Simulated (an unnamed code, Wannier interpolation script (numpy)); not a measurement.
# LaS: Hall response under strain, part 2 of 2

Aim: follow the Hall conductivities of LaS as the cell is strained.

unnamed code; PBE, plane waves, spinors with spin–orbit coupling; Wannier interpolation.

So far. Step 6 (The Wannier set): The run wrote the overlaps, projections and energies for the next step. Step 8 (Self-consistent run, the unnamed code): The run, held to time reversal, converged; its Fermi energy lies at 12.25 eV on this program's zero.

## Step 9: Overlaps and projections

Level of this step: PBE plane-wave DFT on spinors with spin-orbit coupling, PAW potentials; Wannier functions (unnamed code).

The Wannier step is made anew for this run.

Trial orbitals: La 6s, La 5d, La 4f, S 3s and S 3p (34 spinor functions). The windows are counted from the Fermi energy of the run before: outer to 13.0 eV above it, frozen to 2.3 eV.

input.yaml reads:

```yaml
crystal:
  lattice:
    - [0.0, 2.89743232, 2.89743232]
    - [2.89743232, 0.0, 2.89743232]
    - [2.89743232, 2.89743232, 0.0]
  atoms:
    - { symbol: La, position: [0.0, 0.0, 0.0] }
    - { symbol: S, position: [0.5, 0.5, 0.5] }
kpoints:
  mp_grid: { grid: [6, 6, 6] }
scf:
  occupations: { method: fermi_dirac, width: 0.05 }
  n_extra_bands: 27
  max_iter: 120
hamiltonian:
  xc: pbe
magnetization:
  noncollinear: true
  spin_orbit: true
checkpoint:
  read: ck
output:
  wannier:
    kmesh: [4, 4, 4]
    projections:
      - { species: La, l: s, shell: 6 }
      - { species: La, l: d, shell: 5 }
      - { species: La, l: f, shell: 4 }
      - { species: S, l: s, shell: 3 }
      - { species: S, l: p, shell: 3 }
    seedname: w
    disentanglement: { window: [-1.98, 25.23], frozen_window: [-1.98, 14.51] }
```

The run is started by

```bash
$ dft run input.yaml --threads 4 --pin off --max-ram 9216MiB --backend cpu --events-out ev --progress --plain --runs-dir out
```

Numbers of over 12 decimals in the logs are rounded to 6 here.

The log of the run:

```text
[...]
Crystal: 2 atoms, lattice volume = 48.649 Å³
Basis set: ecut = 420 eV, 941 PW (Γ)
Bands: 44, of which v1, the nominal top of the filled ones, is band 17 counted from 1 (16 counted from 0)
Symmetry: 48 space group operations + 48 with time reversal
[...]
k-points: 16 of 216
Projection manifold: j_resolved (fully-relativistic pseudo-atomic orbitals)
[...]
k-point 0: bands = [... 13 lower, 8.9152, 8.9152, 8.9152, 12.2965, 12.2965, 12.2965, 12.2965, 12.3859, ... 23 higher]
  k-point 1: bands = [... 13 lower, 8.3174, 8.3814, 8.3814, 12.2680, 12.2680, 12.6924, 12.6924, 12.7395, ... 23 higher]
  k-point 2: bands = [... 13 lower, 7.5886, 7.6252, 7.6252, 12.7271, 12.7271, 13.4345, 13.4345, 13.4693, ... 23 higher]
  k-point 15: bands = [... 13 lower, 8.3522, 8.5866, 8.5866, 11.5350, 11.5350, 13.4577, 13.4577, 13.8760, ... 23 higher]
[key lines of the parts left out:]
SCF converged after 3 iterations
Magnetization: |M| = 0.0000 μB,  M = (+0.0000, +0.0000, +0.0000) μB
Free energy (F): -7161.823044 eV
Fermi energy:    12.252740 eV
```

It took 4.6 s on 4 threads of Intel Xeon Platinum 8488C (Sapphire Rapids), shared host; peak memory 0.62 GiB.

The run wrote the overlaps, projections and energies for the next step.

## Step 10: Berry-phase sums

The script again builds its own model from the overlaps and sums it.

berry.in reads:

```
seed = w
model = projections
fermi_energy = 12.25272
temperature = 300
threads = 4
electrons = 9
meshes = 28 28 28  64 64 64  92 92 92
reduce_mesh = true
outer_window = -1.98 24.25
frozen_window = -1.98 14.76
subspace_iterations = 15
spread_steps = 150
start = atomic
broadening = 0.05
bands_file = bands.tsv
path = 0 0 0  0.5 0 0.5  0.625 0.25 0.625  0.375 0.375 0.75  0 0 0  0.5 0.5 0.5
check_window = 1.5
```

The run is started by

```bash
$ python berry.py berry.in
```

The log of the run:

```text
Wannier interpolation of Berry-phase quantities

 bands 54, functions 34, k-points 64 (4 4 4), neighbours 8
 states in the outer window: 36 to 44; frozen: 22 to 32
 subspace: Omega_I = 45.5767 A^2 after 12 iterations; least singular value of the projections 2.76e-01; spread descent 21 steps; share on the trial orbitals 0.9911
 total spread 57.7245 A^2
   n      centre (A)                     spread (A^2)
   1    0.0000    0.0000    0.0000     4.6334
   2    0.0000    0.0000    0.0000     4.6334
   3    0.0000    0.0000    0.0000     2.3361
   4    0.0000    0.0000    0.0000     2.3361
   5    0.0000    0.0000    0.0000     2.6016
   6    0.0000    0.0000    0.0000     2.6016
[...]
sums are averaged over 96 operations of the point group (48 with time reversal)
 Fermi level of the model for 9 electrons at 300 K: 12.0877 eV (-165 meV from the typed one)

 bands on the path within 1.5 eV of the Fermi level: miss against the run's own, r.m.s. 77.4 meV, largest 236 meV (662 levels)
 model ready after 7 s

 anomalous Hall conductivity at the Fermi level (S/cm)
   mesh            T = 0: yz          zx          xy    |  T: yz          zx          xy       seconds   points summed
   28   28   28          0.0         0.0         0.0  |         0.0         0.0         0.0      14.8     21952
   64   64   64          0.0         0.0         0.0  |         0.0         0.0         0.0       6.3      9280
   92   92   92          0.0         0.0         0.0  |         0.0         0.0         0.0      20.5     23296
 mesh 28 28 28: spin Hall z:xy x:yz y:zx     -20.8     -20.8     -20.8; orbital     567.1     567.1     567.1; Nernst   0.000   0.000   0.000
 mesh 64 64 64: spin Hall z:xy x:yz y:zx     -20.8     -20.8     -20.8; orbital     567.3     567.3     567.3; Nernst   0.000   0.000   0.000
 mesh 92 92 92: spin Hall z:xy x:yz y:zx     -20.8     -20.8     -20.8; orbital     567.3     567.3     567.3; Nernst   0.000   0.000   0.000
 largest part removed by the averaging on the shifted mesh 28 28 28 (noise of model and mesh): ahc 0, shc 0, ohc 1

 at the Fermi level, T = 300 K: states below 9.000, density of states 1.074 /eV a cell
[...]
plasma energies xx yy zz (eV):    6.234    6.234    6.234
[...]
spin Hall conductivity ((hbar/e) S/cm); rows current, columns field
   x         0.0        0.0        0.0
             0.0        0.0      -20.8
             0.0       20.8        0.0
   y         0.0        0.0       20.8
             0.0        0.0        0.0
           -20.8        0.0        0.0
   z         0.0      -20.8        0.0
            20.8        0.0        0.0
             0.0        0.0        0.0
 orbital (atom-centred) Hall conductivity ((hbar/e) S/cm); rows current, columns field
   x         0.0        0.0        0.0
             0.0        0.0      567.3
             0.0     -567.3        0.0
   y         0.0        0.0     -567.3
             0.0        0.0        0.0
           567.3        0.0        0.0
   z         0.0      567.3        0.0
          -567.3        0.0        0.0
             0.0        0.0        0.0
[...]
done after 49 s
```

Wall time 49 s (4 threads); peak memory 0.34 GiB.

The model misses the run's bands near the Fermi energy by more than 50 meV r.m.s. or 400 meV, so its sums are not taken as properties.

Numbers from this step:

```yaml
least_singular_value_of_the_projections: 0.2761
miss_along_the_path_near_the_fermi_energy_r_m_s: 0.07744 eV
miss_along_the_path_near_the_fermi_energy_largest: 0.2362 eV
```

## Step 11: Outcome

| Property | Result |
| --- | --- |
| comparison | none obtained |

In words: Fewer than two runs gave values that stand (unstrained: the model missed its limits, axial strain -0.040: the model missed its limits and volume strain -0.030: the model missed its limits), so the series gives no comparison.

[Logs and program files are shortened in this print: banners, set-up blocks, solver, clock and traceback lines can be left out without a mark of their own.]

[Logs are printed without paths, hosts, clocks, repeated set-up lines and the standing remarks that a program may print on its own settings, such as how far it seeks lower states.]

[Hosts, paths, dates, database ids (printed as entryN), source tags and the programs' standing remarks are cut or masked in the printed files.]

[Where a cell is said to come from a database of computed structures, the database is the Materials Project.]

[Lattice constants of own cells that a recipe calls measured were typed without a cited source.]
